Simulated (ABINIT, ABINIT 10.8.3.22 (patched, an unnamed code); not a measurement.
# Quasiparticle gap of LiH (Fm-3m) in ABINIT

Wanted: ground state, empty states, screening and self-energy for LiH (Fm-3m).

Calculated with ABINIT 10.8.3.22 (patched build); PBE and many-body steps on it, plane waves.

Most raw output is cut from this account.

The database entry behind the starting cell differs from later determinations by our own check (the deuteride, about 0.2 % short), so it need not match the best structure at ambient conditions.

## (1) The structure

It takes space group Fm-3m (No. 225, cubic). Conventional cell: a = 4.074 Å, b = 4.074 Å, c = 4.074 Å, α = 90.00°, β = 90.00°, γ = 90.00°. Nearest to Li lie 6 H at 2.04 Å. Nearest to H lie 6 Li at 2.04 Å. Farther neighbours are not listed.

The cell and positions come from the Crystallography Open Database and are kept as given unless a step says otherwise.

## (2) Ground state

This step: ABINIT 10.8.3.22 (patched build); DFT, PBE, plane waves, norm-conserving pseudopotentials.

The ground-state density comes first.

run.abi reads:

```
acell 3*1.0 Angstrom
rprim 
  -0.000000000000 2.036750000000 2.036750000000
  2.036750000000 -0.000000000000 2.036750000000
  2.036750000000 2.036750000000 -0.000000000000
ntypat 2
znucl 3 1
natom 2
typat 1 2
xred 
  0.000000000000 0.000000000000 0.000000000000
  0.500000000000 0.500000000000 0.500000000000
pp_dirpath "pseudos"
pseudos "Li.upf, H.upf"
ecut 33
ngkpt 8 8 8
nshiftk 1
shiftk 0 0 0
kptopt 1
chksymbreak 0
nband 7
occopt 1
tolvrs 1e-10
nstep 60
prtwf 0
optforces 0
optstress 0
indata_prefix "in"
outdata_prefix "out"
tmpdata_prefix "tmp"
```

Started as:

```sh
$ abinit run.abi > log
```

Run time: 3.9 s. Hardware: 1 MPI rank of Intel Xeon Platinum 8375C at 2.90GHz (Ice Lake), shared host; peak memory 0.06 GiB.

This step gave:

* total energy: -212.7305 eV
* gap: 3.022 eV
* k of the valence top: 0.5, 0.5, 0
* k of the conduction bottom: 0.5, 0.5, 0
* least direct gap: 3.022 eV

The gap is direct, at (0.500, 0.500, 0.000).

## (3) Bands along the symmetry lines

Levels along a band path, at the cheap level, show where the edges lie and whether the meshes to come will hold them.

run.abi reads:

```
acell 3*1.0 Angstrom
rprim 
  -0.000000000000 2.036750000000 2.036750000000
  2.036750000000 -0.000000000000 2.036750000000
  2.036750000000 2.036750000000 -0.000000000000
ntypat 2
znucl 3 1
natom 2
typat 1 2
xred 
  0.000000000000 0.000000000000 0.000000000000
  0.500000000000 0.500000000000 0.500000000000
pp_dirpath "pseudos"
pseudos "Li.upf, H.upf"
ecut 33
iscf -2
irdden 1
kptopt 0
nkpt 50
kpt 
  0.00000000 0.00000000 0.00000000
  0.06250000 0.00000000 0.06250000
  0.12500000 0.00000000 0.12500000
  0.18750000 0.00000000 0.18750000
  0.25000000 0.00000000 0.25000000
  0.31250000 0.00000000 0.31250000
  0.37500000 0.00000000 0.37500000
  0.43750000 0.00000000 0.43750000
  0.50000000 0.00000000 0.50000000
  0.51562500 0.03125000 0.51562500
  0.53125000 0.06250000 0.53125000
  0.54687500 0.09375000 0.54687500
  0.56250000 0.12500000 0.56250000
  0.57812500 0.15625000 0.57812500
  0.59375000 0.18750000 0.59375000
  0.60937500 0.21875000 0.60937500
  0.62500000 0.25000000 0.62500000
  0.37500000 0.37500000 0.75000000
  0.32812500 0.32812500 0.65625000
  0.28125000 0.28125000 0.56250000
  0.23437500 0.23437500 0.46875000
  0.18750000 0.18750000 0.37500000
  0.14062500 0.14062500 0.28125000
  0.09375000 0.09375000 0.18750000
  0.04687500 0.04687500 0.09375000
  0.00000000 0.00000000 0.00000000
  0.06250000 0.06250000 0.06250000
  0.12500000 0.12500000 0.12500000
  0.18750000 0.18750000 0.18750000
  0.25000000 0.25000000 0.25000000
  0.31250000 0.31250000 0.31250000
  0.37500000 0.37500000 0.37500000
  0.43750000 0.43750000 0.43750000
  0.50000000 0.50000000 0.50000000
  0.50000000 0.46875000 0.53125000
  0.50000000 0.43750000 0.56250000
  0.50000000 0.40625000 0.59375000
  0.50000000 0.37500000 0.62500000
  0.50000000 0.34375000 0.65625000
  0.50000000 0.31250000 0.68750000
  0.50000000 0.28125000 0.71875000
  0.50000000 0.25000000 0.75000000
  0.50000000 0.21875000 0.71875000
  0.50000000 0.18750000 0.68750000
  0.50000000 0.15625000 0.65625000
  0.50000000 0.12500000 0.62500000
  0.50000000 0.09375000 0.59375000
  0.50000000 0.06250000 0.56250000
  0.50000000 0.03125000 0.53125000
  0.50000000 0.00000000 0.50000000
istwfk *1
nband 9
nbdbuf 2
tolwfr 1e-08
nstep 40
prtwf 0
prtvol 0
indata_prefix "in"
outdata_prefix "out"
tmpdata_prefix "tmp"
```

Started as:

```sh
$ abinit run.abi > log
```

It took 3.9 s on 1 MPI rank; peak memory 0.06 GiB.

This step gave:

```yaml
gap: 3.022 eV
k_of_the_valence_top: 0.5, 0, 0.5
k_of_the_conduction_bottom: 0.5, 0, 0.5
least_direct_gap: 3.022 eV
```

The gap is 3.022 eV, as in the run before at this level.

Electronic bands along the path, in eV, zero at the top of the highest filled band; v1 is the highest filled band, c1 the lowest empty one:

```csv
point,v2,v1,c1,c2,c3,c4
Γ,-44.30,-5.25,15.48,17.40,17.40,17.40
halfway,-44.28,-3.75,10.13,12.73,12.73,15.96
X,-44.25,0.00,3.02,10.59,10.59,13.70
halfway,-44.25,-0.08,3.30,8.96,10.86,15.50
U,-44.25,-0.47,4.13,7.41,11.68,15.68
jump to K,-44.25,-0.47,4.13,7.41,11.68,15.68
halfway,-44.27,-3.67,9.75,9.89,15.65,16.99
Γ,-44.30,-5.25,15.48,17.40,17.40,17.40
halfway,-44.28,-4.21,9.46,14.60,16.21,16.21
L,-44.26,-2.49,4.80,13.25,16.07,16.07
halfway,-44.26,-1.61,5.00,8.66,12.93,15.97
W,-44.25,-0.20,5.24,5.24,11.40,17.12
halfway,-44.25,-0.10,3.58,7.93,10.99,16.83
X,-44.25,0.00,3.02,10.59,10.59,13.70
```

## (4) Empty states on the mesh, 6×6×6 mesh, 120 bands

The sums over transitions need many empty states on a uniform mesh; this step solves for them.

run.abi reads:

```
acell 3*1.0 Angstrom
rprim 
  -0.000000000000 2.036750000000 2.036750000000
  2.036750000000 -0.000000000000 2.036750000000
  2.036750000000 2.036750000000 -0.000000000000
ntypat 2
znucl 3 1
natom 2
typat 1 2
xred 
  0.000000000000 0.000000000000 0.000000000000
  0.500000000000 0.500000000000 0.500000000000
pp_dirpath "pseudos"
pseudos "Li.upf, H.upf"
ecut 33
ngkpt 6 6 6
nshiftk 1
shiftk 0 0 0
kptopt 1
chksymbreak 0
iscf -2
irdden 1
istwfk *1
nband 120
nbdbuf 10
tolwfr 1e-09
nstep 60
prtvol 0
indata_prefix "in"
outdata_prefix "out"
tmpdata_prefix "tmp"
```

Started as:

```sh
$ abinit run.abi > log
```

Wall time 36 s (1 MPI rank); peak memory 0.08 GiB.

This step gave:

| Item | Value |
| --- | --- |
| gap | 3.022 eV |
| k of the valence top | 0.5, 0.5, 0 |
| k of the conduction bottom | 0.5, 0.5, 0 |
| least direct gap | 3.022 eV |
| k points computed | 16 |
| lowest point of the top converged band, above the valence top | 175.6906 eV |

On this mesh the gap is 3.022 eV.

## (5) Screening, 6×6×6 mesh, 110 bands, screening to 217.7 eV

The RPA dielectric matrix is built and inverted for each q.

This step: RPA screening on PBE, plane waves, norm-conserving pseudopotentials.

run.abi: that of step 4 with these lines changed.

```diff
@@ -20,10 +20,11 @@
 chksymbreak 0
-iscf -2
-irdden 1
 istwfk *1
-nband 120
-nbdbuf 10
-tolwfr 1e-09
-nstep 60
-prtvol 0
+occopt 1
+irdwfk 1
+optdriver 3
+nband 110
+ecuteps 8
+inclvkb 2
+awtr 1
+symchi 1
 indata_prefix "in"
```

Started as:

```sh
$ abinit run.abi > log
```

Elapsed: 55 s, on 1 MPI rank; peak memory 0.47 GiB.

Numbers from this step:

```yaml
eps_infinity_with_local_fields_on_this_mesh_along_the_program_s_q_direction: 4.183
the_same_without_local_fields: 4.588
plasma_frequency: 18.07 eV
plane_waves_in_the_screening_matrix: 137
```

Local fields lower ε∞ by 9 %.

## (6) Self-energy, 6×6×6 mesh, 110 bands, screening to 217.7 eV

The self-energy is evaluated for the states that the input lists, and the levels follow from it, in one-shot runs by the linearised quasiparticle equation.

This step: G0W0 on PBE, plane waves, norm-conserving pseudopotentials.

run.abi: that of step 5 with these lines changed.

```diff
@@ -23,8 +23,17 @@
 irdwfk 1
-optdriver 3
+optdriver 4
 nband 110
+gwcalctyp 0
+ecutsigx 33
+symsigma 1
+nkptgw 2
+kptgw 
+  0.5000000000 0.5000000000 0.0000000000
+  0.0000000000 0.0000000000 0.0000000000
+bdgw 
+  1 5
+  1 6
 ecuteps 8
-inclvkb 2
-awtr 1
-symchi 1
+irdscr 1
+ppmodel 1
 indata_prefix "in"
```

Started as:

```sh
$ abinit run.abi > log
```

It took 23 s on 1 MPI rank; peak memory 0.49 GiB.

This step gave:

- G0W0 gap on the points computed: 4.942 eV
- starting gap on the mesh: 3.022 eV
- k of the valence top: 0.5, 0.5, 0
- k of the conduction bottom: 0.5, 0.5, 0
- Z at the valence top: 0.771
- Z at the conduction bottom: 0.81
- least direct G0W0 gap on the computed points: 4.942 eV

The gap on the mesh goes from 3.02 eV to 4.94 eV, a correction of +1.92 eV.

Limits: finite bands, cutoff and mesh. v1 is the top filled band, c1 the lowest empty one. The levels before and after the correction (eV, zero at the valence-band top of each column):

```csv
,conduction bottom,valence top
Kohn-Sham,3.02,0.00
G0W0,4.94,0.00
```

```csv
,level,energy (eV)
Kohn-Sham,(0.5 0.5 0) v2,-44.251
Kohn-Sham,(0.5 0.5 0) v1,0.000
Kohn-Sham,(0.5 0.5 0) c1,3.022
Kohn-Sham,(0.5 0.5 0) c2-c3,10.587
G0W0,(0.5 0.5 0) v2,-49.496
G0W0,(0.5 0.5 0) v1,0.000
G0W0,(0.5 0.5 0) c1,4.942
G0W0,(0.5 0.5 0) c2-c3,12.798
```

## (7) Where the time went

Times are wall times on 1 MPI rank of Intel Xeon Platinum 8375C at 2.90GHz (Ice Lake), shared host, good to a factor of about two.

```csv
step,time,share,memory (GiB)
ground state,3.9 s,3 %,0.06
bands along the symmetry lines,3.9 s,3 %,0.06
empty states on the mesh,36 s,30 %,0.08
screening,55 s,45 %,0.47
self-energy,23 s,19 %,0.49
```

## (8) What came out

| Item | Value |
| --- | --- |
| PBE gap | 3.02 eV, direct |
| G0W0 gap on the mesh | 4.94 eV |
| GW settings | 6×6×6 mesh, 110 bands, screening to 217.7 eV, Godby-Needs plasmon pole |
| known limits | not at the basis limit |

What this shows: G0W0 moves the gap on the mesh from 3.02 eV to 4.94 eV (+1.92 eV), with Z of 0.77 and 0.81 at the edges. Local fields lower the RPA ε∞ on this mesh from 4.59 to 4.18. Only 2 of the mesh's irreducible points were corrected, so a valley elsewhere could overtake. The dearest step here is «screening». Bands and cutoff are finite, so the gap is not at the basis limit. The miss can reach some tenths of an eV and take either sign; the mesh is an error of its own. In the G0W0 run levels were corrected at 2 k points alone, so a gap called «on the mesh» is the least over those, and an edge elsewhere would be missed.

[Paths, hosts, dates, memory and timing lines, banners, echoed tables and standing remarks are left out of the program output.]

[Logs are printed without paths, hosts, clocks, repeated set-up lines and the standing remarks that a program may print on its own settings, such as how far it seeks lower states.]

[Runs of the session that timed out or met a known fault of the program may be left out.]

[Hosts, paths, dates, database ids (printed as entryN), source tags and the programs' standing remarks are cut or masked in the printed files.]

[G0W0 gaps are taken among the corrected bands and points alone; a level outside them can change the order at an edge.]

[Where the unnamed code stands beside ABINIT at settings called matched, ABINIT's density can come from a denser mesh and the files from another edition; pairs whose starting gaps differed by over 0.03 eV were left out, so agreement reads better than it is.]
